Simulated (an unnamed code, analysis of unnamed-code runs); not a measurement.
# Calculated records

```xyz
39
Lattice="7.880 0.000 0.000 -3.940 6.824 0.000 0.000 0.000 13.284" Properties=species:S:1:pos:R:3 pbc="T T T" subject="CaZn2P2 (P-3m1), nudged elastic band: V_P hop (4.2 Å) (q = +3)" method="plane-wave PAW DFT, LDA; relaxation of all atoms of a defect supercell at fixed charge in a uniform background (and 1 further level or step)" program="unnamed code" settings_of_one_run="cutoff 420 eV, 1×1×1 k-mesh, smearing width 0.01 eV, hop length ideal 4.16189 Å" cost="5 runs, 5.6 min in all on 4 threads of Arm Neoverse V2, shared host (the runs of this entry)" notes="The cell carries charge +3 in a uniform background. One k-point samples the zone, so gaps and level spacings can miss the band edges. With an assumed prefactor of 1e13 per second it gives one hop a second along this one path at about 640 K; whether such hops link up through the crystal wasn’t checked." barrier_forward="1.65 eV" barrier_backward="1.65 eV" end_less_start="0.00 eV" hop_length="3.96 Å" band_iterations_as_the_log_counts_them="11"
Ca   -0.019   -0.010   -0.022
Zn   -0.015    2.285    4.130
Zn    1.971    1.136    2.420
P     1.973    1.138    4.899
P    -0.025    2.289    1.682
Ca    0.066    0.039    6.560
Zn   -0.008    2.286   10.788
Zn    1.971    1.140    9.191
P     1.971    1.136   11.677
P     0.009    2.275    8.358
Ca   -1.970    3.417   -0.095
Zn   -1.966    5.666    4.130
Zn   -0.009    4.540    2.539
P    -1.970    5.663    1.683
Ca   -1.969    3.416    6.702
Zn   -1.971    5.681   10.790
Zn    0.009    4.561    9.138
P     0.045    4.576   11.586
P    -1.970    5.697    8.359
Ca    3.960   -0.009   -0.022
Zn    3.963    2.286    4.131
Zn    5.911    1.140    2.538
P     5.911    1.135    5.012
P     3.966    2.289    1.681
Ca    3.878    0.038    6.560
Zn    3.947    2.286   10.788
Zn    5.911    1.135    9.138
P     5.910    1.094   11.585
P     3.934    2.275    8.357
Ca    1.970    3.434   -0.022
Zn    1.973    5.689    4.160
Zn    3.950    4.539    2.541
P     3.935    4.556    5.012
P     1.971    5.684    1.748
Ca    1.972    3.336    6.558
Zn    1.971    5.693   10.621
Zn    3.930    4.560    9.138
P     3.896    4.576   11.587
P     0.009    4.555    5.012
```

[Logs are printed without paths, hosts, clocks, repeated set-up lines and the standing remarks that a program may print on its own settings, such as how far it seeks lower states.]

[Hosts, paths, dates, database ids (printed as entryN), source tags and the programs' standing remarks are cut or masked in the printed files.]
